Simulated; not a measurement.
# Cu2O (Cuprite): optical spectrum from first principles, part 2 of 2

What colour and refractive index does Cu2O (Cuprite) have at this level of theory? The cell comes from an older database entry, whose edges can differ from later determinations, mostly by under a per cent.

DFT, PBE, plane-wave PAW, default files, scalar-relativistic, independent-particle optical response without local fields.

So far. Step 2 (Ground state and bands): There is a gap, 0.53 eV on the path, so no carriers' term is needed. The cell is left with a pressure of 3.2 GPa, as it stands unrelaxed at this level.

The database entry behind the starting cell differs from later determinations by our own check (0.1 to 0.3 % short, probably kX units), so it need not match the best structure at ambient conditions.

## (3) Spectrum

With the density converged, the vertical transitions are summed over the zone.

This step: DFT, PBE, plane-wave PAW, default files, scalar-relativistic, independent-particle optical response without local fields.

File input.yaml:

```yaml
crystal:
  lattice:
    - [4.26, 0.0, 0.0]
    - [0.0, 4.26, 0.0]
    - [0.0, 0.0, 4.26]
  atoms:
    - { symbol: Cu, position: [0.75, 0.25, 0.75] }
    - { symbol: Cu, position: [0.75, 0.75, 0.25] }
    - { symbol: Cu, position: [0.25, 0.75, 0.75] }
    - { symbol: Cu, position: [0.25, 0.25, 0.25] }
    - { symbol: O, position: [0.5, 0.5, 0.5] }
    - { symbol: O, position: [0.0, 0.0, 0.0] }
kpoints:
  mp_grid: { grid: [5, 5, 5] }
scf:
  occupations: { method: fixed }
hamiltonian:
  xc: pbe
  pseudopotentials: { kind: paw }
output:
  optics:
    e_range: [0, 20]
    de: 0.05
    sigma: 0.1
    nscf_kmesh: { grid: [6, 6, 6] }
    bands: { spectra_wanted_up_to: 20 }
```

Run with:

```bash
$ dft run input.yaml --threads 4 --pin off --max-ram 8192MiB --backend cpu --events-out ev --progress --plain --runs-dir out
```

Numbers of over 12 decimals in the logs are rounded to 6 here.

The program printed:

```text
[...]
Crystal: 6 atoms, lattice volume = 77.309 Å³
Basis set: ecut = 420 eV, 1503 PW (Γ)
Bands: 53, of which v1, the nominal top of the filled ones, is band 44 counted from 1 (43 counted from 0)
Symmetry: 48 space group operations
[...]
k-points: 10 of 125
[...]
SCF iter   1: F=—  HF=-27632.967481 eV  |F-HF|=—  |Δ(HF+E_count)|=         —  Δρ=1.47e-3  dr2=8.39e-4  ethr=1.77e-3  ⟨swp⟩=4.9  Hψ=1723  notcnv=0  defer=63
[...]
SCF iter  11: F=-27632.968124 eV  HF=-27632.968124 eV  |F-HF|=0.00e0  |Δ(HF+E_count)|=  2.55e-11  Δρ=6.27e-8  dr2=2.85e-12  ethr=1.00e-12  ⟨swp⟩=8.4  Hψ=1705  notcnv=0
SCF 1 converged in 11 iterations: F = -27632.968124 eV  dr2 = 2.85e-12
[...]
NSCF: frozen V_eff on 20 k-points
output.optics: what the bands over the 87 summed would add to eps1, eps2 and the energy-loss function is held between a lower and an upper bound (8 Lanczos steps). eps1, eps2 and their loss function (loss_summed_bands) are given on every row as the summed bands alone make them. Along an axis, on a row where the two bounds hold the loss function to about 1 % of the greater of itself and 0.5 % of |1/eps|, its cell (loss_completed) is given, with the completed eps1 and eps2 that it is formed of (a cell that is left empty reads nan in the table and null in the record). The two bounds hold it so along every axis on all 401 rows up to 20.000 eV. [rest of the remark cut]
SCF converged after 11 iterations
Free energy (F): -27632.968124 eV
[...]
Internal energy: -27632.968124 eV  (E = F + TS)
E sigma→0 (E₀):  -27632.968124 eV
Fermi energy:    11.000244 eV
[...]
--- Band table (eV; the first three rows and the last of 10) ---
  k-point 0: bands = [... 40 lower, 9.4450, 11.0002, 11.0002, 11.0002, 11.5342, 12.2115, 12.2115, 18.9113, ... 5 higher]
  k-point 1: bands = [... 40 lower, 9.4173, 9.9230, 10.9026, 10.9026, 11.8764, 12.8253, 13.3366, 18.3647, ... 5 higher]
  k-point 2: bands = [... 40 lower, 9.7136, 9.7136, 10.6680, 10.6680, 12.7554, 13.6357, 14.2822, 16.2487, ... 5 higher]
  k-point 9: bands = [... 40 lower, 10.0605, 10.1383, 10.3402, 10.3402, 13.4337, 13.6918, 13.6918, 15.3244, ... 5 higher]
```

Run time: 49 s. Hardware: 4 threads of Arm Neoverse N1, shared host; peak memory 1.1 GiB.

Read-outs, printed or worked out from the files:

- electronic dielectric constant ε∞, mean over x, y and z (by symmetry where fewer were run): 9.567
- absorption onset, first axis (α over 10⁴ cm⁻¹, or the direct gap if that lies higher): 1.192 eV
- main peak of Im epsilon, first axis: 3.012 eV
- photocurrent from vertical transitions in a film 500 nm thick on a perfect mirror (two passes), AM1.5G, no front reflection, all carriers collected: 41.20 mA/cm²
- least direct gap on the mesh: 0.5340 eV
- bands summed: 87
- spectra valid up to: 32.46 eV
- program's estimate of the k-sum error in Im epsilon: 0.07 %
- electrons in the f-sum: 26.48

The Im ε, any direction has structure finer than the step of the table below, so its rows give means over 1 eV, whole bins alone (the curve runs from 0 to 20 eV). Peaks (eV: height): 3.0: 16.0, 3.9: 14.1.

Table of Im ε, any direction by photon energy; means over each step:

```
photon energy (eV)  Im ε, any direction
                 1                0.660
                 2                 4.01
                 3                 12.0
                 4                 11.1
                 5                 4.61
                 6                 3.36
                 7                 2.82
                 8                 3.34
                 9                 2.20
                10                 2.04
                11                 2.01
                12                 1.62
                13                 1.36
                14                 1.20
                15                 1.16
                16                 1.05
                17                0.999
                18                 1.14
                19                0.924
```

Re ε, any direction against photon energy:

photon energy (eV), Re ε, any direction and a bar from the least value:
```
        0        9.6 #########################
        1       10.9 ############################
        2       11.8 ##############################
        3        9.3 ########################
        4       -1.0 #
        5       -1.2 
        6       -0.2 ##
        7        1.1 #####
        8        0.1 ###
        9        0.3 ###
       10        0.3 ####
       11        0.4 ####
       12        0.4 ####
       13        0.4 ####
       14        0.6 ####
       15        0.6 ####
       16        0.7 ####
       17        0.7 #####
       18        0.6 ####
       19        0.5 ####
       20        0.5 ####
```

Values under 1 per cm are given as 1. Table of absorption coefficient, any direction by photon energy:

```
photon energy (eV)  absorption coefficient, any direction (1/cm)
             0.000                                             1
             0.500                                             1
             1.000                                          64.7
             1.500                                         64950
             2.000                                         1.1e5
             2.500                                         2.3e5
             3.000                                         6.5e5
             3.500                                         6.5e5
             4.000                                         1.1e6
             4.500                                         1.0e6
             5.000                                         8.4e5
             5.500                                         8.6e5
             6.000                                         7.8e5
             6.500                                         6.9e5
             7.000                                         6.5e5
             7.500                                         8.6e5
             8.000                                         1.1e6
             8.500                                         9.3e5
             9.000                                         9.1e5
             9.500                                         8.7e5
            10.000                                         9.5e5
            10.500                                         8.5e5
            11.000                                         9.9e5
            11.500                                         1.0e6
            12.000                                         9.6e5
            12.500                                         1.0e6
            13.000                                         9.6e5
            13.500                                         7.8e5
            14.000                                         8.7e5
            14.500                                         8.8e5
            15.000                                         8.8e5
            15.500                                         9.6e5
            16.000                                         8.5e5
            16.500                                         8.9e5
            17.000                                         8.5e5
            17.500                                         9.2e5
            18.000                                         1.1e6
            18.500                                         1.1e6
            19.000                                         1.0e6
            19.500                                         9.5e5
            20.000                                         8.6e5
```

The loss function −Im 1/ε at q → 0, any direction has structure finer than the step of the table below, so its rows give means over 1 eV, whole bins alone (the curve runs from 0 to 20 eV). Peaks (eV: height): 6.4: 0.360, 10.2: 0.532, 13.4: 0.806.

The loss function −Im 1/ε at q → 0, any direction by energy loss; means over each step:

energy loss (eV), loss function −Im 1/ε at q → 0, any direction and a bar:
```
        1      0.004 
        2      0.023 #
        3      0.052 ##
        4      0.086 ###
        5      0.211 #######
        6      0.304 ###########
        7      0.309 ###########
        8      0.300 ###########
        9      0.441 ################
       10      0.463 ################
       11      0.478 #################
       12      0.580 #####################
       13      0.692 #########################
       14      0.668 ########################
       15      0.659 #######################
       16      0.695 #########################
       17      0.652 #######################
       18      0.666 ########################
       19      0.843 ##############################
```

Table of refractive index n and extinction k by photon energy:

| photon energy (eV) | n | k |
| --- | --- | --- |
| 0.0 | 3.09 | 0 |
| 0.5 | 3.13 | 0 |
| 1.0 | 3.31 | 6.4e-4 |
| 1.5 | 3.48 | 0.427 |
| 2.0 | 3.47 | 0.523 |
| 2.5 | 3.87 | 0.927 |
| 3.0 | 3.73 | 2.15 |
| 3.5 | 2.90 | 1.84 |
| 4.0 | 2.47 | 2.66 |
| 4.5 | 1.50 | 2.23 |
| 5.0 | 1.23 | 1.66 |
| 5.5 | 1.60 | 1.54 |
| 6.0 | 1.21 | 1.28 |
| 6.5 | 1.28 | 1.05 |
| 7.0 | 1.41 | 0.922 |
| 7.5 | 1.59 | 1.13 |
| 8.0 | 1.38 | 1.35 |
| 8.5 | 1.10 | 1.07 |
| 9.0 | 1.12 | 0.997 |
| 9.5 | 1.23 | 0.900 |
| 10.0 | 1.08 | 0.941 |
| 10.5 | 1.24 | 0.796 |
| 11.0 | 1.08 | 0.891 |
| 11.5 | 1.01 | 0.860 |
| 12.0 | 1.01 | 0.787 |
| 12.5 | 1.00 | 0.799 |
| 13.0 | 0.956 | 0.732 |
| 13.5 | 0.939 | 0.571 |
| 14.0 | 0.973 | 0.614 |
| 14.5 | 0.977 | 0.599 |
| 15.0 | 0.983 | 0.577 |
| 15.5 | 0.971 | 0.614 |
| 16.0 | 0.972 | 0.524 |
| 16.5 | 0.978 | 0.534 |
| 17.0 | 0.972 | 0.491 |
| 17.5 | 1.06 | 0.518 |
| 18.0 | 0.991 | 0.589 |
| 18.5 | 0.929 | 0.569 |
| 19.0 | 0.864 | 0.517 |
| 19.5 | 0.862 | 0.482 |
| 20.0 | 0.839 | 0.426 |

At chosen wavelengths:

| wavelength (nm) | n | k | R (%) | 1/α |
| --- | --- | --- | --- | --- |
| 1064 | 3.48 | 0.053 | 30.7 | 1.6 µm |
| 532 | 3.77 | 0.639 | 34.9 | 66 nm |
| 450 | 4.01 | 1.303 | 40.2 | 27 nm |
| 405 | 3.51 | 2.246 | 44.7 | 14 nm |
| 308 | 2.38 | 2.662 | 48.6 | 9.2 nm |
| 248 | 1.23 | 1.662 | 36.4 | 12 nm |
| 193 | 1.27 | 1.068 | 19.3 | 14 nm |

Rows near the edge hang on the gap, which this functional as a rule makes too small, and phonon-assisted absorption is left out.

In reflection the computed colour is faintly blue: x = 0.293, y = 0.309, luminous reflectivity 34 %.

The f-sum over the summed bands holds 26.5 of the cell's 88 electrons outside the frozen cores, 36 of which lie in bands more than 12 eV below the Fermi level, whose transitions come at higher energies. Up to 20 eV the strength has a mean oscillator energy of 5.5 eV, well above the main peak, so higher transitions carry much of it.

## (4) Static response with local fields

A static field by perturbation theory: the induced potential is included, and the Born charges come with it.

This step: DFT, PBE, plane-wave PAW, default files, scalar-relativistic, static field response by perturbation theory with local fields.

input.yaml, as its differences from that of step 3:

```diff
@@ -19,8 +19,2 @@
   pseudopotentials: { kind: paw }
-output:
-  optics:
-    e_range: [0, 20]
-    de: 0.05
-    sigma: 0.1
-    nscf_kmesh: { grid: [6, 6, 6] }
-    bands: { spectra_wanted_up_to: 20 }
+dielectric: {}
```

The program printed:

```text
[...]
Crystal: 6 atoms, lattice volume = 77.309 Å³
Basis set: ecut = 420 eV, 1503 PW (Γ), exchange–correlation on 60×60×60 points (8 copies of the dense FFT grid, shifted against one another)
Bands: 53, of which v1, the nominal top of the filled ones, is band 44 counted from 1 (43 counted from 0)
Symmetry: 48 space group operations
k-points: 18 of 125 (irreducible under 8 space group operations, time reversal used)
[...]
SCF iter   1: F=—  HF=-27632.967455 eV  |F-HF|=—  |Δ(HF+E_count)|=         —  Δρ=1.46e-3  dr2=8.40e-4  ethr=1.77e-3  ⟨swp⟩=4.9  Hψ=3128  notcnv=0  defer=118
[...]
SCF iter  10: F=-27632.968106 eV  HF=-27632.968106 eV  |F-HF|=3.64e-12  |Δ(HF+E_count)|=  1.60e-10  Δρ=2.51e-7  dr2=4.87e-11  ethr=1.00e-12  ⟨swp⟩=7.6  Hψ=3305  notcnv=0
SCF 1 converged in 10 iterations: F = -27632.968106 eV  dr2 = 4.87e-11
[...]
DFPT response loops at Γ: preconditioner auto → Resta (q_TF=auto, 2.788 Å⁻¹)  ε∞=10.6 (no band partly filled); β = 1.00, the filter's whole step (`scf.mixing.beta` (0.50) is not read by the response loops at its default; to damp them type it under 1.00, their step now; it binds the ground state too); Broyden in place of MSR1
── the response to a field inside a basis, on 10×10×10 k-points: an SCF that follows is theirs, and a resumed run solves both again ──
Bands: 45, of which v1, the nominal top of the filled ones, is band 44 counted from 1 (43 counted from 0)
k-points: 35
[...]
Eigensolver: Dense (35 Hₖ)
SCF iter   1: F=—  HF=-27632.892724 eV  |F-HF|=—  |Δ(HF+E_count)|=         —  Δρ=3.85e-4  dr2=3.89e-5  ethr=1.00e-1
[...]
SCF iter   6: F=-27632.892728 eV  HF=-27632.892728 eV  |F-HF|=2.68e-8  |Δ(HF+E_count)|=   3.68e-8  Δρ=1.00e-5  dr2=4.55e-8  ethr=5.35e-10
SCF 1 converged in 6 iterations: F = -27632.892728 eV  dr2 = 4.55e-8
[...]
SCF converged after 10 iterations
Free energy (F): -27632.968106 eV
[...]
Internal energy: -27632.968106 eV  (E = F + TS)
E sigma→0 (E₀):  -27632.968106 eV
Fermi energy:    11.000238 eV
[...]
--- Band table (eV; the first three rows and the last of 18) ---
  k-point 0: bands = [... 40 lower, 9.4449, 11.0002, 11.0002, 11.0002, 11.5342, 12.2115, 12.2115, 18.9112, ... 5 higher]
  k-point 1: bands = [... 40 lower, 9.4173, 9.9230, 10.9026, 10.9026, 11.8764, 12.8253, 13.3366, 18.3647, ... 5 higher]
  k-point 2: bands = [... 40 lower, 9.7136, 9.7136, 10.6680, 10.6680, 12.7554, 13.6357, 14.2822, 16.2487, ... 5 higher]
  k-point 17: bands = [... 40 lower, 10.0605, 10.1383, 10.3402, 10.3402, 13.4337, 13.6918, 13.6918, 15.3244, ... 5 higher]
--- Dielectric response (ions clamped): 3 representative field directions + reference, inside a basis on a mesh of 1000 k-points (Σ response iterations 12) ---
  ε∞ (high-frequency dielectric tensor):
        9.172385     0.000000     0.000000
        0.000000     9.172385     0.000000
        0.000000     0.000000     9.172385
  Born effective charges Z* (e; rows j = field, columns β = displacement):
    site 0:
         0.82259   -0.41330    0.41330
        -0.41330    0.82259   -0.41330
         0.41330   -0.41330    0.82259
    site 1:
         0.82259    0.41330   -0.41330
         0.41330    0.82259   -0.41330
        -0.41330   -0.41330    0.82259
    site 2:
         0.82259   -0.41330   -0.41330
        -0.41330    0.82259    0.41330
        -0.41330    0.41330    0.82259
    site 3:
         0.82259    0.41330    0.41330
         0.41330    0.82259    0.41330
         0.41330    0.41330    0.82259
    site 4:
        -1.64518   -0.00000    0.00000
        -0.00000   -1.64518    0.00000
         0.00000   -0.00000   -1.64518
    site 5:
        -1.64518   -0.00000    0.00000
        -0.00000   -1.64518   -0.00000
         0.00000   -0.00000   -1.64518
  Z* charge neutrality: 5.222e-3 e pre-enforcement
  solved inside a basis spanned on kpoints, on 10×10×10 k-points transformed towards the longest dipole: ε∞ is read to err by 3.0e-2, Z* by 2.1e-2 e (field_mesh: kpoints solves on kpoints); Z* is corrected for what the basis lacks
```

Run time: 52 s. Hardware: 4 threads; peak memory 0.73 GiB.

Numbers from this step:

```
electronic dielectric constant ε∞, mean over x, y and z (by symmetry where fewer were run) : 9.172
```

ε∞ with local fields:

```
9.17 0.00 0.00
0.00 9.17 0.00
0.00 0.00 9.17
```

Diagonal elements. Born, by row:

| atom | Z*xx (e) | Z*yy (e) | Z*zz (e) |
| --- | --- | --- | --- |
| Cu1 | 0.823 | 0.823 | 0.823 |
| Cu2 | 0.823 | 0.823 | 0.823 |
| Cu3 | 0.823 | 0.823 | 0.823 |
| Cu4 | 0.823 | 0.823 | 0.823 |
| O5 | -1.645 | -1.645 | -1.645 |
| O6 | -1.645 | -1.645 | -1.645 |

Mean Born charges are Cu +0.82 and O -1.65, against formal valences of +1 and -2. They fall short of the ionic values, as in covalent bonds.

## (5) Results

```json
{
 "gap on the path": "0.534 eV",
 "least direct gap on the path": "0.534 eV",
 "electronic dielectric constant ε∞, mean over x, y and z (by symmetry where fewer were run) (independent particles)": "9.57",
 "absorption onset, first axis (α over 10⁴ cm⁻¹, or the direct gap if that lies higher)": "1.19 eV",
 "main peak of Im epsilon, first axis": "3.01 eV",
 "photocurrent from vertical transitions in a film 500 nm thick on a perfect mirror (two passes), AM1.5G, no front reflection, all carriers collected": "41.2 mA/cm²",
 "electronic dielectric constant ε∞, mean over x, y and z (by symmetry where fewer were run) (static response with local fields)": "9.17"
}
```

At this level (PBE, independent particles) Cu2O has ε∞ = 9.57 (9.17 with local fields) and n = 3.21 at 1550 nm; absorption sets in near 1.2 eV, and Im ε peaks at 3.0 eV. The gap on the path is direct, 0.53 eV. The absorption coefficient passes 10⁴ cm⁻¹ only at 1.19 eV, 0.66 eV above the least direct gap: the lowest transitions are weak or forbidden for this polarisation, or few states take part. Distinct maxima of Im ε, read by a parabola through the highest points, lie at 3.01 eV (16), 3.89 eV (14), 5.52 eV (5.0) and 7.80 eV (3.9). The f-sum over the summed bands holds 26.5 of the cell's 88 electrons outside the frozen cores, 36 of which lie in bands more than 12 eV below the Fermi level, whose transitions come at higher energies. Up to 20 eV the strength has a mean oscillator energy of 5.5 eV, well above the main peak, so higher transitions carry much of it. In reflection the computed colour is faintly blue: x = 0.293, y = 0.309, luminous reflectivity 34 %. With local fields and the functional's kernel the static response is 9.17 against 9.57 for independent particles (-4 %). In the base spectrum excitons and phonon-assisted transitions are missing, and so are local fields; PBE gaps are as a rule too small, which pulls the onset down and ε∞ up. In the base run ε includes the program's bounded estimate of what the bands above those summed add. Besides steps told in other documents, this task had 1 step that ran out of time; those not told in a step above aren't shown.

[Logs are printed without paths, hosts, clocks, repeated set-up lines and the standing remarks that a program may print on its own settings, such as how far it seeks lower states.]

[Hosts, paths, dates, database ids (printed as entryN), source tags and the programs' standing remarks are cut or masked in the printed files.]
